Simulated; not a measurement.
# Charge state +1 of Ti_Al in Al2O3 (R-3c), part 2 of 2

Wanted: the geometry of Ti_Al at charge +1 in Al2O3 (R-3c), and the states that it brings. We take a cell of 80 host atoms with 1 Al taken out and 1 Ti put in.

Plane-wave PAW DFT, PBEsol; relaxation and single points of a defect supercell at fixed charge in a uniform background.

So far: The starting structure; Geometry, PBEsol.

### 3. Levels and charges at this geometry

Level of this step: plane-wave PAW DFT, PBEsol; single point of a charged defect supercell on the structure relaxed with PBEsol; PAW set soft_1.

The relaxed structure is kept and the sampling changed to a 2×2×2 shifted mesh. This run also reports how far each state near the gap is spread.

The sampling is now a 2×2×2 shifted mesh.

The input, qp1.point/input.yaml:

```yaml
crystal:
  checkpoint: "../qp1.relax.run"
  host: checkpoint
total_charge: 1
basis:
  ecutwfc: 420
  xc_grid: 2
hamiltonian:
  xc: pbesol
  pseudopotentials: { kind: paw, paw: { folder: soft_1 }, xc_functional: pbe }
kpoints:
  mp_grid: { grid: [2, 2, 2], shift: [0.5, 0.5, 0.5] }
scf:
  occupations: { method: fermi_dirac, width: 0.01 }
  max_iter: 80
output:
  forces: true
  eigenvalues: true
  charged_corrections:
    epsilon: [3.29, 3.29, 3.26]
    static_epsilon: [9.66, 9.66, 11.75]
    defect_position: [0.426023, 0.426023, 0.426023]
  eigenstates: { localisation: true }
  populations: true
  band_densities: [{ bands: [v1, v1] }, { bands: [c1, c1] }]
  write_density: true
  write_potential: true
  volumetric_format: npy
checkpoint:
  read: "../qp1.relax.run"
  write: "../qp1.point.run"
  compress: false
  write_wavefunctions: false
  write_every: 100000
```

Started as:

```
dft run input.yaml --threads 4 --pin off --max-ram 7536MiB --backend cpu --events-out ev --progress --plain --runs-dir out
```

Numbers of over 12 decimals in the logs are rounded to 6 here.

The program printed:

```text
[...]
crystal.checkpoint: the structure is that of <dir>, a `relax` run, at its step 5: its result, under pbesol at a charge of 1 e; 80 atoms read, 0 with a starting moment; crystal.structure_sha256 for this input is
[...]
Crystal: 80 atoms, lattice volume = 684.717 Å³
Basis set: ecut = 420 eV, 13355 PW (Γ), exchange–correlation on 144×144×144 points (8 copies of the dense FFT grid, shifted against one another)
Bands: 276, of which v1, the nominal top of the filled ones, is band 196 counted from 1 (195 counted from 0)
Symmetry: 1 space group operations
[...]
k-points: 4 of 8 (time reversal used)
[...]
Stability of the state it starts from, as read at its close in the unpolarized treatment: not read negative (Ritz values of 1 − χ₀K, real part plus size of imaginary part, from 1.1 to 1.6, by its mixing steps under no symmetry)
[...]
iter 1 solved again at ethr=2.13e-7 eV; its pass at ethr=3.10e-3 eV (dr2=8.36e-4 eV) is discarded
[...]
SCF iter   6: F=-45790.457923 eV  HF=-45790.457923 eV  |F-HF|=6.33e-10  |Δ(HF+E_count)|=   2.59e-9  Δρ=6.17e-7  dr2=2.29e-9  ethr=5.42e-12  ⟨swp⟩=8.8  Hψ=6525  notcnv=0
SCF 1 converged in 6 iterations: F = -45790.457923 eV  dr2 = 2.29e-9
[...]
SCF converged after 6 iterations
Free energy (F): -45790.457923 eV
[...]
Internal energy: -45790.457923 eV  (E = F + TS)
E sigma→0 (E₀):  -45790.457923 eV
Fermi energy:    9.357819 eV
[...]
--- Forces (eV/Å), atoms counted from 1 ---
  atom   1  Al     0.00161747     0.00189522     0.00012592
  atom   2  Ti    -0.00210446    -0.00264077    -0.03026495
  [... 15 atoms left out ...]
  atom  18  O     -0.00711472     0.01041875     0.00409895
  [... 1 atom left out ...]
  atom  20  O      0.00438471     0.01471012     0.00827802
  [... 4 atoms left out ...]
  atom  25  O      0.01254556     0.00086582     0.00868368
  atom  26  O      0.01123318    -0.00857765     0.00813618
  [... 6 atoms left out ...]
  atom  33  Al    -0.00856390    -0.00062989     0.00245336
  [... 13 atoms left out ...]
  atom  47  O     -0.00532469    -0.01166975     0.00724039
  [... 1 atom left out ...]
  atom  49  O     -0.01334897    -0.00315890     0.00700784
  [... 3 atoms left out ...]
  atom  53  Al     0.00577677    -0.00747802     0.00352968
  [... 27 atoms left out ...]
  max |Σ_I F_I| component: 5.90e-6 eV/Å
[...]
F Makov-Payne    = n/a  (the rows are of the electrons' constant alone; dft place-levels tells what screens the charge)
[...]
--- Band table (eV) ---
[...]
[... further k-points left out ...]
--- Löwdin populations: 80 sites ---
  site symbol       q [e]
     0     Al      1.7540
     1     Ti     10.4979
  [... 15 atoms left out ...]
    17      O      6.7324
  [... 1 atom left out ...]
    19      O      6.6711
  [... 4 atoms left out ...]
    24      O      6.7325
    25      O      6.6709
  [... 6 atoms left out ...]
    32     Al      1.7542
  [... 13 atoms left out ...]
    46      O      6.7323
  [... 1 atom left out ...]
    48      O      6.6709
  [... 3 atoms left out ...]
    52     Al      1.7542
  [... 27 atoms left out ...]
  spilling = 0.007586 (of n_electrons = 392.000000)
--- Band densities, each state counted as filled ---
  window                                       electrons  max residual (eV)  cut levels
  bands: [v1, v1]                               2.000000            6.4e-10           0
  bands: [c1, c1]                               2.000000             9.5e-6           0
```

The job ended after 41 s (4 threads of AMD EPYC 7R13 (Zen 3), shared host; peak memory 3.7 GiB).

In the SCF lines HF is the Harris–Foulkes energy and dr2 the Hartree energy of the density residual, in eV; the loop may stop once dr2 is under the threshold and the program's other checks hold. Hψ counts applications of the Hamiltonian.

Under PBEsol at a 2×2×2 shifted mesh the largest force component on this structure is 0.03 eV/Å.

From eigenstates.tsv, first k-point; energies on the run's zero. The participation number counts the atoms that a state is spread over, of 80; bands count from 0.

```
spin  band  energy (eV)  occupation  participation  largest share on  share
both   190        7.425        2.00           43.4               O39   0.04
both   191        7.434        2.00           42.0               O56   0.04
both   192        7.435        2.00           45.1               O60   0.04
both   193        7.457        2.00           39.5               O35   0.05
both   194        7.617        2.00           46.3               O40   0.04
both   195        7.632        2.00           48.2               O37   0.03
both   196       11.097        0.00            1.8               Ti2   0.75
both   197       11.107        0.00            1.8               Ti2   0.75
both   198       11.181        0.00            1.8               Ti2   0.75
both   199       13.819        0.00            2.2               Ti2   0.67
both   200       13.829        0.00            2.2               Ti2   0.67
```

Under PBEsol at the first k-point of a 2×2×2 shifted mesh, the highest filled state is spread over 48 of 80 atoms, and the lowest empty one, 3.46 eV above it, is spread over 2 of 80 atoms.

Löwdin populations of the atoms near the centre, and their excess over far atoms of the same element, which can also hold differences between inequivalent host sites (the log counts sites from 0):

```
atom  distance from the centre (Å)  electrons  excess
 Ti2                          0.04     10.498       -
 O20                          1.88      6.671  -0.099
 O49                          1.89      6.671  -0.099
 O26                          1.89      6.671  -0.099
 O18                          2.00      6.732  -0.038
 O25                          2.00      6.732  -0.037
 O47                          2.01      6.732  -0.038
 Al1                          2.70      1.754   0.017
```

Smooth density of the highest filled band in the ac plane at fractional y = 0.426, through the centre, with atoms of Ti and O and Al within 0.45 Å of it.

Values in units of 1e-2 Å⁻³, 13 rows by 16 columns, each cell a mean:
```
0.1 0.1 0.1 0.3 0.2 0.1 0.0 0.0 0.1 0.1 0.1 0.3 0.2 0.0 0.0 0.0
0.0 0.1 0.0 0.2 0.5 0.2 0.0 0.0 0.0 0.1 0.0 0.2 0.6 0.2 0.0 0.0
0.2 0.0 0.0 0.0 0.1 0.1 0.1 0.2 0.1 0.0 0.0 0.0 0.1 0.1 0.1 0.3
0.8 0.1 0.0 0.1 0.1 0.0 0.1 1.1 0.6 0.1 0.0 0.4 0.4 0.1 0.1 1.2
1.3 0.5 0.1 0.1 0.8 0.8 0.1 0.2 0.8 0.4 0.0 0.4 2.7 1.9 0.2 0.3
0.1 0.1 0.0 0.0 0.1 0.3 0.1 0.0 0.0 0.1 0.0 0.0 0.2 0.8 0.4 0.0
0.0 0.0 0.0 0.1 0.0 0.0 0.1 0.0 0.0 0.0 0.0 0.1 0.0 0.0 0.1 0.0
0.0 0.1 0.0 0.2 0.3 0.1 0.1 0.2 0.1 0.0 0.0 0.3 0.4 0.1 0.0 0.0
0.0 0.0 0.0 0.0 0.1 0.1 0.0 0.1 0.0 0.0 0.0 0.1 0.2 0.1 0.1 0.1
0.3 0.0 0.0 0.1 0.1 0.0 0.1 0.7 0.2 0.0 0.0 0.1 0.1 0.0 0.1 0.6
1.4 0.3 0.0 0.5 1.8 0.6 0.1 0.6 1.0 0.2 0.0 0.4 1.4 0.4 0.1 0.7
0.4 0.3 0.0 0.1 1.3 1.9 0.3 0.0 0.2 0.2 0.0 0.1 1.2 1.3 0.1 0.1
0.0 0.0 0.0 0.0 0.0 0.1 0.1 0.0 0.0 0.0 0.0 0.0 0.0 0.1 0.1 0.0
```
Columns run along a (10.3 Å), rows up along c (10.3 Å). Atoms in or near the plane, at fractional coordinates: Ti at (0.43, 0.43), O at (0.03, 0.22), O at (0.28, 0.12), Al at (0.43, 0.93), O at (0.03, 0.72), O at (0.28, 0.63), Al at (0.93, 0.43), O at (0.53, 0.22), O at (0.78, 0.12), Al at (0.93, 0.93), O at (0.53, 0.72), O at (0.78, 0.62).

Smooth density of the lowest empty band in the ac plane at fractional y = 0.426, through the centre, with atoms of Ti and O and Al within 0.45 Å of it.

Values in units of 1e-1 Å⁻³, 13 rows by 16 columns, each cell a mean:
```
0.0 0.0 0.0 0.0 0.0 0.0 0.0 0.0 0.0 0.0 0.0 0.0 0.0 0.0 0.0 0.0
0.0 0.0 0.0 0.0 0.0 0.0 0.0 0.0 0.0 0.0 0.0 0.0 0.0 0.0 0.0 0.0
0.0 0.0 0.0 0.0 0.0 0.0 0.0 0.0 0.0 0.0 0.0 0.0 0.0 0.0 0.0 0.0
0.0 0.0 0.0 0.1 0.2 0.1 0.0 0.0 0.0 0.0 0.0 0.0 0.0 0.0 0.0 0.0
0.0 0.0 0.0 0.1 0.5 0.2 0.0 0.0 0.0 0.0 0.0 0.0 0.0 0.0 0.0 0.0
0.0 0.0 0.0 0.0 0.1 0.2 0.2 0.1 0.0 0.0 0.0 0.0 0.0 0.0 0.0 0.0
0.0 0.0 0.0 0.0 0.3 3.3 5.5 1.5 0.0 0.0 0.0 0.0 0.0 0.0 0.0 0.0
0.0 0.0 0.0 0.0 0.0 0.7 6.7 9.4 2.4 0.1 0.0 0.0 0.0 0.0 0.0 0.0
0.0 0.0 0.0 0.0 0.0 0.0 0.4 1.4 1.8 0.5 0.0 0.0 0.0 0.0 0.0 0.0
0.0 0.0 0.0 0.0 0.0 0.0 0.0 0.1 0.1 0.1 0.0 0.0 0.0 0.0 0.0 0.0
0.0 0.0 0.0 0.0 0.0 0.0 0.0 0.1 0.2 0.0 0.0 0.0 0.0 0.0 0.0 0.0
0.0 0.0 0.0 0.0 0.0 0.0 0.0 0.0 0.0 0.0 0.0 0.0 0.0 0.0 0.0 0.0
0.0 0.0 0.0 0.0 0.0 0.0 0.0 0.0 0.0 0.0 0.0 0.0 0.0 0.0 0.0 0.0
```
Columns run along a (10.3 Å), rows up along c (10.3 Å). Atoms in or near the plane, at fractional coordinates: Ti at (0.43, 0.43), O at (0.03, 0.22), O at (0.28, 0.12), Al at (0.43, 0.93), O at (0.03, 0.72), O at (0.28, 0.63), Al at (0.93, 0.43), O at (0.53, 0.22), O at (0.78, 0.12), Al at (0.93, 0.93), O at (0.53, 0.72), O at (0.78, 0.62).

Electrostatic potential energy in the ac plane at fractional y = 0.426, through the centre, with atoms of Ti and O and Al within 0.45 Å of it. With pseudopotentials it is smooth inside the atoms' cores, unlike the true potential.

Ten even steps from '_' (-26 eV) to '@' (14 eV), each cell a mean:
```
%%@@@@@@@@@@@@@@%%**++##%%++**@@@@@@@@@@@@@@@@##++**%%**++
++%%@@@@@@@@%%%%%%##++##@@@@++##@@@@@@@@@@%%%%%%****@@@@##
++##@@@@@@@@%%##%%%%##++##%%**++%%@@@@@@%%%%##%%%%****%%##
++##%%@@@@%%##****##%%##**++++++%%@@@@@@%%****##%%%%**++++
##%%@@@@@@@@##**++**##%%%%######%%@@@@@@%%**++++##%%%%%%##
++%%@@@@@@@@%%##++++##%%%%++==##@@@@@@@@@@##**++**##%%##==
__--%%@@@@@@%%****####%%%%==__..**@@@@@@@@##****##%%%%##..
....++%%@@@@##..__--%%@@@@%%--__--##@@@@@@++..::**%%@@@@**
##++##%%%%@@%%==____++@@@@@@@@****%%%%%%@@##..__::%%@@@@@@
@@@@@@%%%%%%@@%%==::==%%@@@@@@@@@@%%%%%%@@@@##--::##@@@@@@
@@@@@@@@@@@@@@@@%%****##%%@@@@@@@@@@@@@@@@@@@@%%**##%%@@@@
@@@@@@@@@@@@@@@@%%++....::**%%@@@@@@@@@@@@@@@@##++++++**%%
%%@@@@@@@@@@@@@@%%++________==%%@@@@@@@@@@@@@@##++**%%**++
++%%@@@@@@@@%%%%%%##::________++%%@@@@@@@@%%%%%%****@@@@##
++##@@@@@@@@%%%%%%%%**::______--##@@@@@@%%%%%%%%%%****%%##
++##%%@@@@%%##**##%%%%##==....--##%%@@@@%%##**##%%%%**++++
##%%@@@@@@%%##++++**%%%%%%##**##%%%%@@@@%%**++++**%%%%%%##
++%%@@@@@@@@%%**++++##%%%%++==##%%@@@@@@@@##**++++##%%##==
__--%%@@@@@@%%******##%%%%==__..**@@@@@@@@##******##%%##..
....++%%@@@@##::..==%%@@@@%%::__::##@@@@@@++..::**%%@@@@**
##++##%%%%@@%%==____++@@@@@@%%++++##%%%%@@##..__::%%@@@@@@
@@@@@@%%%%%%@@%%++::==%%@@@@@@@@@@%%%%%%@@@@##--::##@@@@@@
@@@@@@@@@@@@@@@@%%######%%@@@@@@@@@@@@@@@@@@@@%%####%%@@@@
@@@@@@@@@@@@@@@@%%**++++++##@@@@@@@@@@@@@@@@%%##++++++**%%
```
Columns run along a (10.3 Å; values clipped at the 3rd and 97th percentile), rows up along c (10.3 Å). Atoms in or near the plane, at fractional coordinates: Ti at (0.43, 0.43), O at (0.03, 0.22), O at (0.28, 0.12), Al at (0.43, 0.93), O at (0.03, 0.72), O at (0.28, 0.63), Al at (0.93, 0.43), O at (0.53, 0.22), O at (0.78, 0.12), Al at (0.93, 0.93), O at (0.53, 0.72), O at (0.78, 0.62).

### 4. Outcome

| Item | Value |
| --- | --- |
| charge | +1 |
| total moment | none, the run has no spin polarisation |
| energy gained in the first finished relaxation of this state as set up | 2.23 eV, from the randomly displaced start |
| largest displacement from the ideal sites | 0.06 Å |
| neighbours of Ti2 | O 1.87, O 1.87, O 1.87, O 2.03, O 2.03, O 2.03 Å |
| correction by place-levels, image charge and alignment (PBEsol) | 0.39 eV |
| move of Ti2 off its site | 0.04 Å |
| highest filled state at the first k-point | spread over 48 of 80 atoms |
| lowest empty state at the first k-point | 3.46 eV above it, spread over 2 of 80 atoms |

At charge +1 the cell relaxes by 2.23 eV from its start (a figure that depends in part on that start) in its first finished relaxation; after the last one (PBEsol) atoms stand up to 0.06 Å from the ideal sites; at the first k-point the highest filled state is spread over 48 of 80 atoms and the lowest empty one lies 3.46 eV above it. place-levels (PBEsol) holds charge +1 at 0 μB, and puts (+1/0) at 3.59 eV above the valence top, with a gap of 6.04 eV. The energy fell by 2.231 eV from the randomly displaced start; against the sites as typed, Al63 ends farthest off, by 0.06 Å, once the mean shift is taken out. Against a neutral run at the same places, place-levels reads the difference in charge as narrow (1.05 Å where it is widest against the cell, wide from 1.36 Å); the carrier so read can be that of either run. Limits: PBEsol makes the gap too small and tends to spread out bound carriers.

[Logs are printed without paths, hosts, clocks, repeated set-up lines and the standing remarks that a program may print on its own settings, such as how far it seeks lower states.]

[Hosts, paths, dates, database ids (printed as entryN), source tags and the programs' standing remarks are cut or masked in the printed files.]

[A defect's name tells the site on which it was built; relaxed atoms can leave that site.]

[For some hosts the program warned that the k-mesh of the response run may be too coarse for force constants and the static dielectric constant; such warnings are not shown here.]
